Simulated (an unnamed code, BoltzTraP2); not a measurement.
**Cu2O (Cuprite): gap and masses at several levels of theory**

Wanted: gap, extrema and masses of Cu2O (Cuprite) under several levels of theory at one cell.

Method: DFT PBEsol, scalar-relativistic, plane waves, PAW, in the first sound run; inputs show where later runs differ, in the unnamed code.

**Measured values to reproduce.**

For Cu2O, cuprite (earlier experiment), “Magneto-absorption spectra of hydrogen-like yellow exciton series in cuprous oxide: excitons in strong magnetic fields” (2018, pmc:5959916) quotes earlier work: effective mass (electron, lowest conduction band, in m0) 0.99 m0 [Literature cyclotron resonance value; may include polaronic enhancement].

This is a report of a sequence of runs, with most program output left out.

The database entry behind the starting cell differs from later determinations by our own check (0.1 to 0.3 % short, probably kX units), so it need not match the best structure at ambient conditions.

## 1. The starting structure

It takes space group Pn-3m (No. 224, cubic). The conventional cell has a = 4.260 Å, b = 4.260 Å, c = 4.260 Å, α = 90.00°, β = 90.00°, γ = 90.00°. Nearest to Cu lie 2 O at 1.84 Å. Nearest to O lie 4 Cu at 1.84 Å. Farther neighbours and most contacts between anions are not listed.

Coordinates:

```cif
data_structure
_symmetry_space_group_name_H-M 'Pn-3m:1'
_symmetry_Int_Tables_number 224
_cell_length_a 4.2600
_cell_length_b 4.2600
_cell_length_c 4.2600
_cell_angle_alpha 90.000
_cell_angle_beta 90.000
_cell_angle_gamma 90.000
_cell_volume 77.31
loop_
_atom_site_label
_atom_site_type_symbol
_atom_site_symmetry_multiplicity
_atom_site_Wyckoff_symbol
_atom_site_fract_x
_atom_site_fract_y
_atom_site_fract_z
_atom_site_occupancy
Cu1 Cu 4 b 0.25000 0.25000 0.25000 1
O1 O 2 a 0.00000 0.00000 0.00000 1
```

## 2. Run at the given cell

The cell keeps its given size, so that the results do not carry the functional's error in volume. Symmetry or small forces leave the ions in place.

File input.yaml:

```yaml
crystal:
  lattice:
    - [4.26, 0.0, 0.0]
    - [0.0, 4.26, 0.0]
    - [0.0, 0.0, 4.26]
  atoms:
    - { symbol: Cu, position: [0.25, 0.25, 0.25] }
    - { symbol: Cu, position: [0.25, 0.75, 0.75] }
    - { symbol: Cu, position: [0.75, 0.75, 0.25] }
    - { symbol: Cu, position: [0.75, 0.25, 0.75] }
    - { symbol: O, position: [0.0, 0.0, 0.0] }
    - { symbol: O, position: [0.5, 0.5, 0.5] }
kpoints:
  mp_grid: { grid: [8, 8, 8] }
hamiltonian:
  xc: pbesol
scf:
  occupations: { method: gaussian, width: 0.02 }
output:
  forces: true
  stress: true
  eigenvalues: true
  populations: true
```

The run is started by

```bash
> dft run input.yaml --threads 4 --pin off --max-ram 16384MiB --backend cpu --events-out ev --progress --plain --runs-dir out
```

Elapsed: 2.3 s, on 4 threads of Arm Neoverse V2, shared host; peak memory 0.45 GiB; 8.6 s of CPU time.

Numbers from this step:

| Property | Result |
| --- | --- |
| free energy | -27473.9244 eV |
| pressure | -3.272 GPa |
| energy per atom | -4578.9874 eV |
| volume per atom | 12.88 Å³ |
| VBM k | 0, 0, 0 |
| CBM k | 0, 0, 0 |
| gap on the ground-state mesh | 0.4982 eV |
| direct gap on the ground-state mesh | 0.4982 eV |

At this level the gap is 0.50 eV on the k-mesh of the self-consistent run, which can miss the band edges.

## 3. Effective masses

The curvature is taken from levels at small steps around each extremum, in 13 directions and at two step lengths.

input.yaml, the sections that differ from step 2:

```yaml
scf:
  occupations: { method: gaussian, width: 0.01 }
  n_extra_bands: 12
output:
  eigenvalues: true
  eigenstates:
    kpoints:
      - [0.0, 0.0, 0.0]
      - [0.005424, 0.0, 0.0]
      - [0.0, 0.005424, 0.0]
      - [0.0, 0.0, 0.005424]
      - [0.003835348, 0.003835348, 0.0]
      - [0.003835348, -0.003835348, 0.0]
      - [0.003835348, 0.0, 0.003835348]
      - [0.003835348, 0.0, -0.003835348]
      [... 151 more points cut here ...]
checkpoint:
  read: start.run
  write: ck
  compress: false
  write_wavefunctions: false
  write_every: 100000
# crystal, kpoints, hamiltonian: as in step 2
```

Elapsed: 7.3 s, on 4 threads; peak memory 0.57 GiB; 28 s of CPU time.

This step gave:

* gap: 0.4982 eV
* least direct gap at the extrema: 0.4982 eV

Principal masses from central differences at 0.008 and 0.03 1/Å; none where several bands meet, where no mass tensor could be fitted or where the gap at the point is too small for a parabola. Band extrema:

| band | point | k1 | k2 | k3 | valleys in the zone | degeneracy | E - E_VBM (eV) | direct gap there (eV) | m1 (m_e) | m2 (m_e) | m3 (m_e) | DOS mass of one valley (m_e) | conductivity mass (m_e) | non-parabolicity (1/eV) |
| --- | --- | --- | --- | --- | --- | --- | --- | --- | --- | --- | --- | --- | --- | --- |
| conduction | Γ | 0 | 0 | 0 | 1 | 1 | 0.4982 | 0.4982 | 0.94 | 0.94 | 0.94 | 0.94 | 0.94 | - |
| valence | Γ | 0 | 0 | 0 | 1 | 3 | 0 | 0.4982 | - | - | - | - | - | - |
| valence | R | -0.5 | -0.5 | -0.5 | 1 | 3 | -0.5668 | 2.936 | - | - | - | - | - | - |

The refined gap is 0.498 eV, within a few meV of the value on the ground-state mesh. The valence top is threefold here, which spin–orbit coupling would split.

## 4. Self-consistent run, PBE with spin–orbit coupling

This step: DFT PBE, spin-orbit coupling, plane waves, PAW (unnamed code).

input.yaml, the sections that differ from step 3:

```yaml
hamiltonian:
  xc: pbe
  pseudopotentials: { kind: paw_fr }
scf:
  occupations: { method: gaussian, width: 0.01 }
output:
  forces: true
  stress: true
  eigenvalues: true
  populations: true
magnetization:
  noncollinear: true
  spin_orbit: true
# crystal, kpoints: as in step 3
# checkpoint: removed
```

Run time: 19 s. Hardware: 4 threads; peak memory 1 GiB.

This step gave:

* free energy: -27634.4412 eV
* pressure: 3.197 GPa
* energy per atom: -4605.7402 eV
* gap on the ground-state mesh: 0.4487 eV
* direct gap on the ground-state mesh: 0.4487 eV

For the gap on the ground-state mesh, step 2 gave 0.498 eV; this run, with PBE spin-orbit and smearing width 0.01 eV, gives 0.449 eV.

## 5. Curvature at the band edges, PBE with spin–orbit coupling

input.yaml, the sections that differ from step 4:

```yaml
scf:
  occupations: { method: gaussian, width: 0.01 }
  n_extra_bands: 24
output:
  eigenvalues: true
  eigenstates:
    kpoints:
      - [0.0, 0.0, 0.0]
      - [0.005424, 0.0, 0.0]
      - [0.0, 0.005424, 0.0]
      - [0.0, 0.0, 0.005424]
      - [0.003835348, 0.003835348, 0.0]
      - [0.003835348, -0.003835348, 0.0]
      - [0.003835348, 0.0, 0.003835348]
      - [0.003835348, 0.0, -0.003835348]
      [... 151 more points cut here ...]
checkpoint:
  read: start.run
  write: ck
  compress: false
  write_wavefunctions: false
  write_every: 100000
# crystal, kpoints, hamiltonian, magnetization: as in step 4
```

The job ended after 1.9 min (4 threads; peak memory 1.6 GiB).

Numbers from this step:

```
gap                             : 0.4487 eV
valence splittings              : 0.1289, 0.1289 eV below the top, at the valence-band maximum
split-off energy at Γ           : -0.1289 eV
least direct gap at the extrema : 0.4487 eV
```

Principal masses from central differences at 0.008 and 0.03 1/Å; none where several bands meet, where no mass tensor could be fitted or where the gap at the point is too small for a parabola. Band extrema:

| band | point | k1 | k2 | k3 | valleys in the zone | degeneracy | E - E_VBM (eV) | direct gap there (eV) | m1 (m_e) | m2 (m_e) | m3 (m_e) | DOS mass of one valley (m_e) | conductivity mass (m_e) | non-parabolicity (1/eV) |
| --- | --- | --- | --- | --- | --- | --- | --- | --- | --- | --- | --- | --- | --- | --- |
| conduction | Γ | 0 | 0 | 0 | 1 | 2 | 0.4487 | 0.4487 | 0.95 | 0.95 | 0.95 | 0.95 | 0.95 | - |
| valence | Γ | 0 | 0 | 0 | 1 | 2 | 0 | 0.4487 | 0.357 | 0.357 | 0.357 | 0.357 | 0.357 | - |
| valence | R | -0.5 | -0.5 | -0.5 | 1 | 2 | -0.5699 | 2.842 | 1.19 | 1.19 | 1.19 | 1.19 | 1.19 | - |

The gap goes from 0.50 eV at the first level to 0.45 eV.

## 6. Ground state, BLYP

This step: DFT BLYP, scalar-relativistic, plane waves, PAW (unnamed code).

input.yaml, the sections that differ from step 5:

```yaml
hamiltonian:
  xc: blyp
scf:
  occupations: { method: gaussian, width: 0.01 }
output:
  forces: true
  stress: true
  eigenvalues: true
  populations: true
# crystal, kpoints: as in step 5
# magnetization: removed
# checkpoint: removed
```

Elapsed: 2.4 s, on 4 threads; peak memory 0.45 GiB; 8.7 s of CPU time.

Numbers from this step:

```yaml
free_energy: -27673.6935 eV
pressure: 8.508 GPa
energy_per_atom: -4612.2823 eV
gap_on_the_ground_state_mesh: 0.6624 eV
direct_gap_on_the_ground_state_mesh: 0.6624 eV
```

Against step 2 (now BLYP and smearing width 0.01 eV), the gap on the ground-state mesh goes from 0.498 to 0.662 eV.

## 7. Curvature at the band edges, BLYP

The geometry of step 3 again, with the functional changed.

input.yaml, the sections that differ from step 6:

```yaml
scf:
  occupations: { method: gaussian, width: 0.01 }
  n_extra_bands: 12
output:
  eigenvalues: true
  eigenstates:
    kpoints:
      - [0.0, 0.0, 0.0]
      - [0.005424, 0.0, 0.0]
      - [0.0, 0.005424, 0.0]
      - [0.0, 0.0, 0.005424]
      - [0.003835348, 0.003835348, 0.0]
      - [0.003835348, -0.003835348, 0.0]
      - [0.003835348, 0.0, 0.003835348]
      - [0.003835348, 0.0, -0.003835348]
      [... 151 more points cut here ...]
checkpoint:
  read: start.run
  write: ck
  compress: false
  write_wavefunctions: false
  write_every: 100000
# crystal, kpoints, hamiltonian: as in step 6
```

Total energies of two functionals don't compare.

Wall time 7.1 s (4 threads); peak memory 0.58 GiB; 27 s of CPU time.

This step gave:

| Quantity | Value |
| --- | --- |
| gap | 0.6624 eV |
| least direct gap at the extrema | 0.6624 eV |

Principal masses from central differences at 0.008 and 0.03 1/Å; none where several bands meet, where no mass tensor could be fitted or where the gap at the point is too small for a parabola. Band extrema:

| band | point | k1 | k2 | k3 | valleys in the zone | degeneracy | E - E_VBM (eV) | direct gap there (eV) | m1 (m_e) | m2 (m_e) | m3 (m_e) | DOS mass of one valley (m_e) | conductivity mass (m_e) | non-parabolicity (1/eV) |
| --- | --- | --- | --- | --- | --- | --- | --- | --- | --- | --- | --- | --- | --- | --- |
| conduction | Γ | 0 | 0 | 0 | 1 | 1 | 0.6624 | 0.6624 | 0.94 | 0.94 | 0.94 | 0.94 | 0.94 | - |
| valence | Γ | 0 | 0 | 0 | 1 | 3 | 0 | 0.6624 | - | - | - | - | - | - |
| valence | R | -0.5 | -0.5 | -0.5 | 1 | 3 | -0.5737 | 3.204 | - | - | - | - | - | - |

The gap goes from 0.50 eV at the first level to 0.66 eV.

## 8. Ground state, r2SCAN

The same cell under r2SCAN, with the cutoff that its files recommend.

This step: DFT r2SCAN, scalar-relativistic, plane waves, PAW (unnamed code).

input.yaml, the sections that differ from step 7:

```yaml
hamiltonian:
  xc: r2scan
scf:
  occupations: { method: gaussian, width: 0.01 }
output:
  forces: true
  stress: true
  eigenvalues: true
  populations: true
  write_density: true
  write_potential: true
  elf: true
  volumetric_format: npy
# crystal, kpoints: as in step 7
# checkpoint: removed
```

Run time: 5 s. Hardware: 4 threads; peak memory 0.6 GiB; 19 s of CPU time.

This step gave:

```
free energy                         : -27659.8388 eV
pressure                            : -1.251 GPa
energy per atom                     : -4609.9731 eV
gap on the ground-state mesh        : 0.7709 eV
direct gap on the ground-state mesh : 0.7709 eV
```

Between step 6 and this run (r2SCAN and cutoff 500 eV) the value for the gap on the ground-state mesh moves from 0.662 eV to 0.771 eV.

## 9. Effective masses, r2SCAN

Against step 7, at the same geometry, the functional and the cutoff change.

input.yaml, the sections that differ from step 8:

```yaml
scf:
  occupations: { method: gaussian, width: 0.01 }
  n_extra_bands: 12
output:
  eigenvalues: true
  eigenstates:
    kpoints:
      - [0.0, 0.0, 0.0]
      - [0.005424, 0.0, 0.0]
      - [0.0, 0.005424, 0.0]
      - [0.0, 0.0, 0.005424]
      - [0.003835348, 0.003835348, 0.0]
      - [0.003835348, -0.003835348, 0.0]
      - [0.003835348, 0.0, 0.003835348]
      - [0.003835348, 0.0, -0.003835348]
      [... 151 more points cut here ...]
checkpoint:
  read: start.run
  write: ck
  compress: false
  write_wavefunctions: false
  write_every: 100000
# crystal, kpoints, hamiltonian: as in step 8
```

The cutoff isn't typed and follows the default for these files.

It took 12 s on 4 threads; peak memory 0.74 GiB; 49 s of CPU time.

This step gave:

- gap: 0.7709 eV
- least direct gap at the extrema: 0.7709 eV

Principal masses from central differences at 0.008 and 0.03 1/Å; none where several bands meet, where no mass tensor could be fitted or where the gap at the point is too small for a parabola. Band extrema:

| band | point | k1 | k2 | k3 | valleys in the zone | degeneracy | E - E_VBM (eV) | direct gap there (eV) | m1 (m_e) | m2 (m_e) | m3 (m_e) | DOS mass of one valley (m_e) | conductivity mass (m_e) | non-parabolicity (1/eV) |
| --- | --- | --- | --- | --- | --- | --- | --- | --- | --- | --- | --- | --- | --- | --- |
| conduction | Γ | 0 | 0 | 0 | 1 | 1 | 0.7709 | 0.7709 | 0.931 | 0.931 | 0.931 | 0.931 | 0.931 | - |
| valence | Γ | 0 | 0 | 0 | 1 | 3 | 0 | 0.7709 | - | - | - | - | - | - |
| valence | R | -0.5 | -0.5 | -0.5 | 1 | 3 | -0.597 | 3.311 | - | - | - | - | - | - |

The gap goes from 0.50 eV at the first level to 0.77 eV.

## 10. Ground state, PBE

The same cell under PBE, so that only the level of theory changes.

This step: DFT PBE, scalar-relativistic, plane waves, PAW (unnamed code).

input.yaml, the sections that differ from step 9:

```yaml
hamiltonian:
  xc: pbe
scf:
  occupations: { method: gaussian, width: 0.01 }
output:
  forces: true
  stress: true
  eigenvalues: true
  populations: true
# crystal, kpoints: as in step 9
# checkpoint: removed
```

Elapsed: 2.2 s, on 4 threads; peak memory 0.45 GiB; 8.2 s of CPU time.

This step gave:

```
free energy                         : -27632.9712 eV
pressure                            : 3.197 GPa
energy per atom                     : -4605.4952 eV
gap on the ground-state mesh        : 0.5339 eV
direct gap on the ground-state mesh : 0.5339 eV
```

Against step 6 (now PBE), the gap on the ground-state mesh goes from 0.662 to 0.534 eV and the pressure goes from 8.51 GPa to 3.20 GPa.

[end of part 1 of 2]

[Launcher and loader lines and one remark on files are left out of these logs.]

[Logs are printed without paths, hosts, clocks, repeated set-up lines and the standing remarks that a program may print on its own settings, such as how far it seeks lower states.]

[Hosts, paths, dates, database ids (printed as entryN), source tags and the programs' standing remarks are cut or masked in the printed files.]
